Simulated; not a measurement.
# Lattice dynamics of KCl (Pm-3m)

How does KCl (Pm-3m) vibrate, and is this structure a minimum?

Calculated with an electronic-structure code; DFT LDA, scalar-relativistic, plane waves, PAW; PAW set soft_1.

## (1) The starting structure

It takes space group Pm-3m (No. 221, cubic). Conventional cell: a = 3.839 Å, b = 3.839 Å, c = 3.839 Å, α = 90.00°, β = 90.00°, γ = 90.00°. K has 8 Cl at 3.32 Å nearest. Cl has 8 K at 3.32 Å nearest. Farther neighbours and most contacts between anions are not listed.

## (2) Relaxation

Harmonic phonons are second derivatives at a point where the forces vanish, and they are wanted at zero stress, so atoms and cell are relaxed first.

File input.yaml:

```yaml
crystal:
  lattice:
    - [3.839196, 0.0, 0.0]
    - [0.0, 3.839196, 0.0]
    - [0.0, 0.0, 3.839196]
  atoms:
    - { symbol: K, position: [0.0, 0.0, 0.0] }
    - { symbol: Cl, position: [0.5, 0.5, 0.5] }
kpoints:
  mp_grid: { grid: [6, 6, 6] }
hamiltonian:
  xc: lda
  pseudopotentials: { kind: paw, paw: { folder: soft_1 }, xc_functional: pbe }
scf:
  occupations: { method: gaussian, width: 0.02 }
output:
  forces: true
  stress: true
  eigenvalues: true
relax:
  adjacent_minimum: "off"
  f_tol: 0.005
  max_steps: 80
  cell: { stress_tol: 0.05 }
```

Started as:

```sh
dft run input.yaml --threads 4 --pin off --max-ram 10240MiB --backend cpu --events-out ev --progress --plain --runs-dir out
```

Numbers of over 12 decimals in the logs are rounded to 6 here.

The program printed:

```text
Engine: dft, aarch64-unknown-linux-gnu
Pseudopotentials: kind: paw
Pseudopotential: K, paw, valence charge 9, recommended cutoff 420 eV (normal), soft_1/K.paw
Pseudopotential: Cl, paw, valence charge 7, recommended cutoff 420 eV (normal), soft_1/Cl.paw
Functional definition: SPW92
  exchange = slater_x
  correlation = pw_c
Crystal: 2 atoms, lattice volume = 56.588 Å³
Basis set: ecut = 420 eV, 1141 PW (Γ)
Bands: 12, of which v1, the nominal top of the filled ones, is band 8 counted from 1 (7 counted from 0)
Symmetry: 48 space group operations
Space group: Pm-3m (ITA 221), of the structure as read, at distance tolerance 3.8e-5 Å
k-points: 20 of 216
Non-local potential: K, projectors of the file, l = 0: 3, l = 1: 2, l = 2: 2
Non-local potential: Cl, projectors of the file, l = 0: 2, l = 1: 2, l = 2: 1
PAW form: soft (Blöchl's): semilocal exchange-correlation on the pseudo side does not see the compensation charge
PAW frozen core: K, regenerated for the run's functional, and the local potential with it (the file was generated under x = pbe(κ = 0.804, μ = 0.219515), c = pbe(β = 0.066725))
PAW frozen core: Cl, regenerated for the run's functional, and the local potential with it (the file was generated under x = pbe(κ = 0.804, μ = 0.219515), c = pbe(β = 0.066725))
PAW one-centre angular grid: K, 110 points (default); XC on 64 Gauss nodes
PAW one-centre angular grid: Cl, 110 points (default); XC on 64 Gauss nodes
Initial density: superposition of atomic densities (chi_scale 0.1, normalization cell, long waves kept (reshape's long-wave potential 0.00 eV rms))
Initial wavefunctions: pseudopotential atomic-orbital guess
Functional: x = slater, c = lda
SCF iter   1: F=—  HF=-2545.064933 eV  |F-HF|=—  |Δ(HF+E_count)|=         —  Δρ=4.97e-2  dr2=2.33e0  ethr=3.10e-3  ⟨swp⟩=6.7  Hψ=1688  notcnv=0
preconditioner: auto → none  [insulator: Δε(μ)=2.878 eV  Ē_g=14.580 eV  σ=0.020 eV  W_gap=1.00  n_scr=6 (ndim 8)  ℏωp=18.5 eV  f_vac=0.000  D(μ)=0.00/eV (n_scr^D=0)  ε∞_Penn≈2.6]
SCF iter   2: F=—  HF=-2544.184417 eV  |F-HF|=—  |Δ(HF+E_count)|=   8.81e-1  Δρ=1.45e-2  dr2=1.59e-1  ethr=3.10e-3  ⟨swp⟩=3.7  Hψ=736  notcnv=0
SCF iter   3: F=—  HF=-2544.134170 eV  |F-HF|=—  |Δ(HF+E_count)|=   5.02e-2  Δρ=4.14e-3  dr2=9.46e-3  ethr=9.93e-4  ⟨swp⟩=2.4  Hψ=416  notcnv=0
SCF iter   4: F=—  HF=-2544.133692 eV  |F-HF|=—  |Δ(HF+E_count)|=   4.79e-4  Δρ=1.25e-3  dr2=5.23e-4  ethr=5.91e-5  ⟨swp⟩=3.0  Hψ=469  notcnv=0
SCF iter   5: F=—  HF=-2544.133887 eV  |F-HF|=—  |Δ(HF+E_count)|=   1.95e-4  Δρ=9.71e-5  dr2=1.14e-5  ethr=3.27e-6  ⟨swp⟩=3.0  Hψ=386  notcnv=0
SCF iter   6: F=—  HF=-2544.133886 eV  |F-HF|=—  |Δ(HF+E_count)|=   6.59e-7  Δρ=3.73e-5  dr2=1.00e-6  ethr=7.10e-8  ⟨swp⟩=2.1  Hψ=382  notcnv=0
SCF iter   7: F=-2544.133886 eV  HF=-2544.133886 eV  |F-HF|=1.62e-8  |Δ(HF+E_count)|=   3.45e-7  Δρ=5.82e-6  dr2=2.04e-8  ethr=6.25e-10  ⟨swp⟩=6.8  Hψ=1410  notcnv=0
SCF 1 converged in 7 iterations: F = -2544.133886 eV  dr2 = 2.04e-8
  greatest PAW one-centre occupation: 0.985 electrons in one spin orbital (limit 2), on the K atom at site 0 (counted from 0), in its partial waves of l = 0
relax step   1: F+E_penalty+E_count = -2544.13388611 eV  Δ(F+E_penalty+E_count) = +0.000e0 eV  max|allowed force component| = 4.051e-30 eV/Å  Δτ_max = 0.0000 Å  P = -3.148 GPa  Ω = 56.588 Å³  (7 SCF iters, dr2 threshold 1.00e-7 eV, accepted)
Crystal: 2 atoms, lattice volume = 52.455 Å³
Basis set: ecut = 420 eV, 1021 PW (Γ)
Initial density: handed on by an earlier stage of this run
Initial wavefunctions: those handed on with the density
iter 1 solved again at ethr=2.84e-5 eV; its pass at ethr=3.10e-3 eV (dr2=4.55e-3 eV) is discarded
SCF iter   1: F=—  HF=-2544.204443 eV  |F-HF|=—  |Δ(HF+E_count)|=         —  Δρ=2.02e-3  dr2=5.21e-3  ethr=2.84e-5  ⟨swp⟩=2.0  Hψ=1969  notcnv=0
preconditioner: auto → none  [insulator: Δε(μ)=4.609 eV  Ē_g=15.067 eV  σ=0.020 eV  W_gap=1.00  n_scr=6 (ndim 8)  ℏωp=19.2 eV  f_vac=0.000  D(μ)=0.00/eV (n_scr^D=0)  ε∞_Penn≈2.6]
SCF iter   2: F=—  HF=-2544.202277 eV  |F-HF|=—  |Δ(HF+E_count)|=   2.17e-3  Δρ=1.08e-3  dr2=4.60e-4  ethr=2.84e-5  ⟨swp⟩=3.2  Hψ=507  notcnv=0
SCF iter   3: F=—  HF=-2544.202126 eV  |F-HF|=—  |Δ(HF+E_count)|=   1.51e-4  Δρ=3.81e-4  dr2=6.30e-5  ethr=2.87e-6  ⟨swp⟩=2.0  Hψ=312  notcnv=0
SCF iter   4: F=—  HF=-2544.202103 eV  |F-HF|=—  |Δ(HF+E_count)|=   2.34e-5  Δρ=7.94e-5  dr2=3.23e-6  ethr=3.93e-7  ⟨swp⟩=2.0  Hψ=364  notcnv=0
SCF iter   5: F=-2544.202102 eV  HF=-2544.202102 eV  |F-HF|=2.07e-8  |Δ(HF+E_count)|=   1.12e-6  Δρ=1.20e-5  dr2=4.33e-8  ethr=1.25e-9  ⟨swp⟩=4.4  Hψ=1398  notcnv=0
SCF 2 converged in 5 iterations: F = -2544.202102 eV  dr2 = 4.33e-8
relax step   2: F+E_penalty+E_count = -2544.20210156 eV  Δ(F+E_penalty+E_count) = -6.822e-2 eV  max|allowed force component| = 1.652e-30 eV/Å  Δτ_max = 0.0000 Å  P = -2.029 GPa  Ω = 52.455 Å³  energy of the carried Pulay correction = +1.537e-4 eV  (5 SCF iters, dr2 threshold 2.00e-7 eV, accepted)
Crystal: 2 atoms, lattice volume = 46.333 Å³
Basis set: ecut = 420 eV, 925 PW (Γ)
iter 1 solved again at ethr=5.58e-5 eV; its pass at ethr=3.10e-3 eV (dr2=8.92e-3 eV) is discarded
SCF iter   1: F=—  HF=-2544.230676 eV  |F-HF|=—  |Δ(HF+E_count)|=         —  Δρ=3.02e-3  dr2=9.37e-3  ethr=5.58e-5  ⟨swp⟩=1.1  Hψ=1956  notcnv=0
preconditioner: auto → none  [insulator: Δε(μ)=5.225 eV  Ē_g=15.382 eV  σ=0.020 eV  W_gap=1.00  n_scr=6 (ndim 8)  ℏωp=20.4 eV  f_vac=0.000  D(μ)=0.00/eV (n_scr^D=0)  ε∞_Penn≈2.8]
SCF iter   2: F=—  HF=-2544.226617 eV  |F-HF|=—  |Δ(HF+E_count)|=   4.06e-3  Δρ=1.57e-3  dr2=7.96e-4  ethr=5.58e-5  ⟨swp⟩=3.0  Hψ=491  notcnv=0
SCF iter   3: F=—  HF=-2544.226345 eV  |F-HF|=—  |Δ(HF+E_count)|=   2.72e-4  Δρ=5.56e-4  dr2=1.10e-4  ethr=4.98e-6  ⟨swp⟩=2.0  Hψ=312  notcnv=0
SCF iter   4: F=—  HF=-2544.226311 eV  |F-HF|=—  |Δ(HF+E_count)|=   3.40e-5  Δρ=2.34e-4  dr2=2.39e-5  ethr=6.89e-7  ⟨swp⟩=1.0  Hψ=240  notcnv=0
SCF iter   5: F=—  HF=-2544.226301 eV  |F-HF|=—  |Δ(HF+E_count)|=   9.50e-6  Δρ=4.96e-5  dr2=1.02e-6  ethr=1.49e-7  ⟨swp⟩=2.1  Hψ=386  notcnv=0
SCF iter   6: F=-2544.226301 eV  HF=-2544.226301 eV  |F-HF|=1.05e-8  |Δ(HF+E_count)|=   2.98e-7  Δρ=6.20e-6  dr2=1.84e-8  ethr=1.25e-9  ⟨swp⟩=6.8  Hψ=1353  notcnv=0
SCF 3 converged in 6 iterations: F = -2544.226301 eV  dr2 = 1.84e-8
relax step   3: F+E_penalty+E_count = -2544.22630103 eV  Δ(F+E_penalty+E_count) = -2.420e-2 eV  max|allowed force component| = 9.466e-30 eV/Å  Δτ_max = 0.0000 Å  P = +1.178 GPa  Ω = 46.333 Å³  energy of the carried Pulay correction = +4.041e-4 eV  (6 SCF iters, dr2 threshold 2.00e-7 eV, accepted)
[...]
relax step   4: F+E_penalty+E_count = -2544.23223084 eV  Δ(F+E_penalty+E_count) = -5.930e-3 eV  max|allowed force component| = 4.635e-30 eV/Å  Δτ_max = 0.0000 Å  P = -0.189 GPa  Ω = 48.408 Å³  energy of the carried Pulay correction = +3.159e-4 eV  (4 SCF iters, dr2 threshold 2.00e-7 eV, accepted)
[...]
relax step   5: F+E_penalty+E_count = -2544.23243467 eV  Δ(F+E_penalty+E_count) = -2.038e-4 eV  max|allowed force component| = 3.517e-30 eV/Å  Δτ_max = 0.0000 Å  P = -0.010 GPa  Ω = 48.103 Å³  energy of the carried Pulay correction = +3.287e-4 eV  (4 SCF iters, dr2 threshold 8.95e-8 eV, accepted)
Initial wavefunctions: pseudopotential atomic-orbital guess (no wavefunctions were taken with the density)
iter 1 solved again at ethr=1.04e-6 eV; its pass at ethr=3.10e-3 eV (dr2=1.67e-4 eV) is discarded
SCF iter   1: F=—  HF=-2544.232208 eV  |F-HF|=—  |Δ(HF+E_count)|=         —  Δρ=9.79e-5  dr2=5.60e-7  ethr=1.04e-6  ⟨swp⟩=2.5  Hψ=2308  notcnv=0
eigensolver tolerance schedule: the retry pair's looser diagonalisation over-reported the residual by 297.24 of it (diagonalisation noise at 0.11 of the residual, at the tolerance the schedule requests for it); recorded, not acted on — ethr = c·dr2/N_el stays at c = 1.0e-1
preconditioner: auto → none  [insulator: Δε(μ)=5.119 eV  Ē_g=15.301 eV  σ=0.020 eV  W_gap=1.00  n_scr=6 (ndim 8)  ℏωp=20.0 eV  f_vac=0.000  D(μ)=0.00/eV (n_scr^D=0)  ε∞_Penn≈2.7]
SCF iter   2: F=—  HF=-2544.232210 eV  |F-HF|=—  |Δ(HF+E_count)|=   1.86e-6  Δρ=4.85e-5  dr2=1.30e-7  ethr=3.50e-9  ⟨swp⟩=2.1  Hψ=370  notcnv=0
SCF iter   3: F=—  HF=-2544.232210 eV  |F-HF|=—  |Δ(HF+E_count)|=   6.97e-8  Δρ=4.54e-6  dr2=9.79e-9  ethr=8.15e-10  ⟨swp⟩=3.0  Hψ=400  notcnv=0
SCF iter   4: F=—  HF=-2544.232210 eV  |F-HF|=—  |Δ(HF+E_count)|=   3.57e-9  Δρ=1.37e-6  dr2=4.15e-10  ethr=6.12e-11  ⟨swp⟩=2.9  Hψ=392  notcnv=0
SCF iter   5: F=—  HF=-2544.232210 eV  |F-HF|=—  |Δ(HF+E_count)|=  9.28e-11  Δρ=2.75e-7  dr2=3.79e-11  ethr=2.60e-12  ⟨swp⟩=2.0  Hψ=340  notcnv=0
SCF iter   6: F=-2544.232210 eV  HF=-2544.232210 eV  |F-HF|=5.46e-12  |Δ(HF+E_count)|=  1.18e-11  Δρ=1.14e-7  dr2=6.59e-12  ethr=1.00e-12  ⟨swp⟩=6.0  Hψ=987  notcnv=0
SCF 6 converged in 6 iterations: F = -2544.232210 eV  dr2 = 6.59e-12
relax step   6: F+E_penalty+E_count = -2544.23221013 eV  Δ(F+E_penalty+E_count) = +2.245e-4 eV  max|allowed force component| = 8.809e-30 eV/Å  Δτ_max = 0.0000 Å  P = -0.014 GPa  Ω = 48.103 Å³  stress off target by 1.35e-2 GPa  SCF on the basis re-selected at this cell (its energy is not comparable with the rows above)  (6 SCF iters)
basis re-selected at this cell: Δ(F+E_penalty+E_count) = +2.245e-4 eV, ΔP = -0.004 GPa vs the last step (what re-selecting the basis moved, of the pressure what is left beyond the Pulay correction that the steps carried, after the strain that the cell walked since its last selection, with what the two solves' SCF thresholds leave and, on support functions, any second-order correction that the steps lacked; it is no measure of the basis error at this ecutwfc). The dense FFT grid was sized anew with the basis: this SCF ran on 25×25×25 points, the steps before it on 27×27×27, so part of this shift can come from that change (see relax.cell in the input reference). [rest of the remark cut]
SCF converged after 6 iterations
Free energy (F): -2544.232210 eV
Harris-Foulkes:  -2544.232210 eV  (|F-HF|=5.46e-12)
Internal energy: -2544.232210 eV  (E = F + TS)
E sigma→0 (E₀):  -2544.232210 eV
Fermi energy:    5.836277 eV
--- Per-component energies (eV) ---
  E_band       = -100.955346
  E_kinetic    = 408.603724
  E_local      = -684.182533  (includes V_loc(G=0)·N_el)
  E_nonlocal   = 48.403437
  E_hartree    = 221.498408
  E_xc         = -240.619490
  E_vxc        = -281.545044  (∫ρ·V_xc dr)
  E_paw        = -1368.137943  (= ΣΔE_a)
  E_vpaw       = -35.231917  (= ΣTr[D̂ρ^β])
  E_aug_tail   = 0.000111  (compensation charges beyond the density's cutoff)
  E_ewald      = -930.245915
  E_core_change = 0.447992  (= ΣΔE_core)
  E_smearing   = -0.000000  (= −TS)
  E_closure    = 0.000000  (closes the sum)
  Σ components = -2544.232210   (vs F -2544.232210, Δ=0.00e0)
--- Forces (eV/Å), atoms counted from 1 ---
  atom   1  K      0.00000000     0.00000000    -0.00000000
  atom   2  Cl     0.00000000     0.00000000    -0.00000000
  max |Σ_I F_I| component: 1.81e-29 eV/Å
--- Stress (GPa, compression-positive) ---
       -0.013539       0.000000      -0.000000
        0.000000      -0.013539      -0.000000
       -0.000000       0.000000      -0.013539
  P = ⅓ Tr σ = -0.0135 GPa (-0.135 kbar)
--- Band table (eV; the first three rows and the last of 20) ---
  k-point 0: bands = [... 4 lower, -7.7679, 3.0383, 3.0383, 3.0383, 8.3958, 9.3058, 9.3058, 14.0841]
  k-point 1: bands = [... 4 lower, -7.7278, 2.3826, 3.0214, 3.0214, 9.0940, 9.5646, 10.0549, 13.9909]
  k-point 2: bands = [... 4 lower, -7.6268, 1.3735, 2.9853, 2.9853, 10.2828, 10.4642, 11.5382, 13.9668]
  k-point 19: bands = [... 4 lower, -8.0527, 1.4673, 1.4673, 1.4673, 12.2085, 12.2085, 12.2085, 13.6547]
--- Relaxed structure (5 steps of the walk, 5 accepted, 1 SCFs on fresh bases) ---
  F+E_penalty+E_count = -2544.23221013 eV   max|allowed force component| = 8.809e-30 eV/Å   (the final SCF, on the basis selected at the relaxed cell)
  cell:  # Å, volume = 48.1025 Å³
    - [3.636827, 0, 0]
    - [0, 3.636827, 0.0]
    - [0, 0.0, 3.636827]
  atoms:
    - { symbol: K, position: [0, 0, 0] }
    - { symbol: Cl, position: [0.500000, 0.5, 0.5] }
```

Run time: 2 s. Hardware: 4 threads of Arm Neoverse V2, shared host; peak memory 0.28 GiB.

The steps of the relaxation:

| step | energy less that of the first step (eV) | largest force component (eV/Å) | pressure (GPa) | volume (Å³) |
| --- | --- | --- | --- | --- |
| 1 | 0.0000 | 0.0000 | -3.15 | 56.59 |
| 2 | -0.0682 | 0.0000 | -2.03 | 52.45 |
| 3 | -0.0924 | 0.0000 | 1.18 | 46.33 |
| 4 | -0.0983 | 0.0000 | -0.19 | 48.41 |
| 5 | -0.0985 | 0.0000 | -0.01 | 48.10 |
| 6* | -0.0983 | 0.0000 | -0.01 | 48.10 |

Relaxation steps marked * repeat the geometry before them on a plane-wave basis chosen anew for their cell, so energy and pressure can jump there.

The run keeps the 48 symmetry operations that it works with, so distortions that break them were not tested.

| conventional cell, symmetrised | before | after | change |
| --- | --- | --- | --- |
| a (Å) | 3.839 | 3.637 | -5.3 % |
| b (Å) | 3.839 | 3.637 | -5.3 % |
| c (Å) | 3.839 | 3.637 | -5.3 % |
| volume (Å³/atom) | 28.29 | 24.05 | -15.0 % |

Final coordinates:

```cif
data_structure
_symmetry_space_group_name_H-M 'P 1'
_symmetry_Int_Tables_number 1
_cell_length_a 3.6368
_cell_length_b 3.6368
_cell_length_c 3.6368
_cell_angle_alpha 90.000
_cell_angle_beta 90.000
_cell_angle_gamma 90.000
_cell_volume 48.10
loop_
_atom_site_label
_atom_site_type_symbol
_atom_site_fract_x
_atom_site_fract_y
_atom_site_fract_z
_atom_site_occupancy
K1 K 0.00000 0.00000 0.00000 1
Cl2 Cl 0.50000 0.50000 0.50000 1
```

This step gave:

```
pressure           : -0.01354 GPa
gap on the k-mesh  : 5.119 eV
volume per atom    : 24.05 Å³
direct gap on mesh : 5.357 eV
```

In this step the volume went from 28.29 to 24.05 Å³/atom.

## (3) Bringing the structure to rest

The relaxation is repeated from its end on the same settings, as a check that it has come to rest.

input.yaml, as its differences from that of step 2:

```diff
@@ -2,5 +2,5 @@
   lattice:
-    - [3.839196, 0.0, 0.0]
-    - [0.0, 3.839196, 0.0]
-    - [0.0, 0.0, 3.839196]
+    - [3.6368270008, 0.0, 0.0]
+    - [0.0, 3.6368270008, 0.0]
+    - [0.0, 0.0, 3.6368270008]
   atoms:
```

The program printed:

```text
[...]
Crystal: 2 atoms, lattice volume = 48.103 Å³
Basis set: ecut = 420 eV, 925 PW (Γ)
Bands: 12, of which v1, the nominal top of the filled ones, is band 8 counted from 1 (7 counted from 0)
Symmetry: 48 space group operations
[...]
k-points: 20 of 216
[...]
k-point 19: bands = [... 4 lower, -8.0527, 1.4673, 1.4673, 1.4673, 12.2085, 12.2085, 12.2085, 13.6547]
--- Relaxed structure (1 steps of the walk, 1 accepted, 1 SCFs on fresh bases) ---
[...]
cell:  # Å, volume = 48.1025 Å³
    - [3.6368270008, 0.0, 0.0]
    - [0.0, 3.6368270008, 0.0]
    - [0.0, 0.0, 3.6368270008]
  atoms:
    - { symbol: K, position: [0.0, 0.0, 0.0] }
    - { symbol: Cl, position: [0.500000, 0.500000, 0.500000] }
[key lines of the parts left out:]
SCF converged after 5 iterations
Free energy (F): -2544.232210 eV
Fermi energy:    5.836275 eV
P = ⅓ Tr σ = -0.0135 GPa (-0.135 kbar)
```

Wall time 0.76 s (4 threads); peak memory 0.27 GiB.

Little changed from the start: no atom moved by 0.005 Å and no cell edge by 0.1 %.

In this step the volume went from 24.05 to 24.05 Å³/atom.

## (4) Relaxing to small forces for the phonons

Phonons need a cell at rest on their own settings, so the relaxation is repeated with tight tolerances on forces and stress, using the mesh and the filling of the phonon run that follows.

input.yaml, the sections that differ from step 3:

```yaml
kpoints:
  mp_grid: { grid: [8, 8, 8] }
scf:
  occupations: { method: fixed }
relax:
  adjacent_minimum: "off"
  f_tol: 0.001
  max_steps: 60
  cell: { stress_tol: 0.01 }
# crystal, hamiltonian, output: as in step 3
```

The program printed:

```text
[...]
Crystal: 2 atoms, lattice volume = 48.103 Å³
Basis set: ecut = 420 eV, 925 PW (Γ)
Bands: 12, of which v1, the nominal top of the filled ones, is band 8 counted from 1 (7 counted from 0)
Symmetry: 48 space group operations
[...]
k-points: 35 of 512
[...]
k-point 34: bands = [... 4 lower, -8.0492, 1.4694, 1.4694, 1.4694, 12.2129, 12.2129, 12.2129, 13.6596]
--- Relaxed structure (2 steps of the walk, 2 accepted, 1 SCFs on fresh bases) ---
[...]
cell:  # Å, volume = 48.0861 Å³
    - [3.636414, 0, 0]
    - [0, 3.636414, 0.0]
    - [0, 0.0, 3.636414]
  atoms:
    - { symbol: K, position: [0, 0, 0] }
    - { symbol: Cl, position: [0.5, 0.5, 0.5] }
[key lines of the parts left out:]
SCF converged after 8 iterations
Free energy (F): -2544.232320 eV
Fermi energy:    3.279776 eV
P = ⅓ Tr σ = -0.0053 GPa (-0.053 kbar)
```

It took 1.4 s on 4 threads; peak memory 0.28 GiB.

Little changed from the start: no atom moved by 0.005 Å and no cell edge by 0.1 %.

This step gave:

```
pressure           : -0.005261 GPa
gap on the k-mesh  : 5.121 eV
volume per atom    : 24.04 Å³
direct gap on mesh : 5.359 eV
```

The forces vanish by symmetry and the pressure is -0.005 GPa, within the tolerances set. The cell now holds 24.04 Å³/atom.

(Continued in part 2 of 3.)

[Logs are printed without paths, hosts, clocks, repeated set-up lines and the standing remarks that a program may print on its own settings, such as how far it seeks lower states.]

[Hosts, paths, dates, database ids (printed as entryN), source tags and the programs' standing remarks are cut or masked in the printed files.]
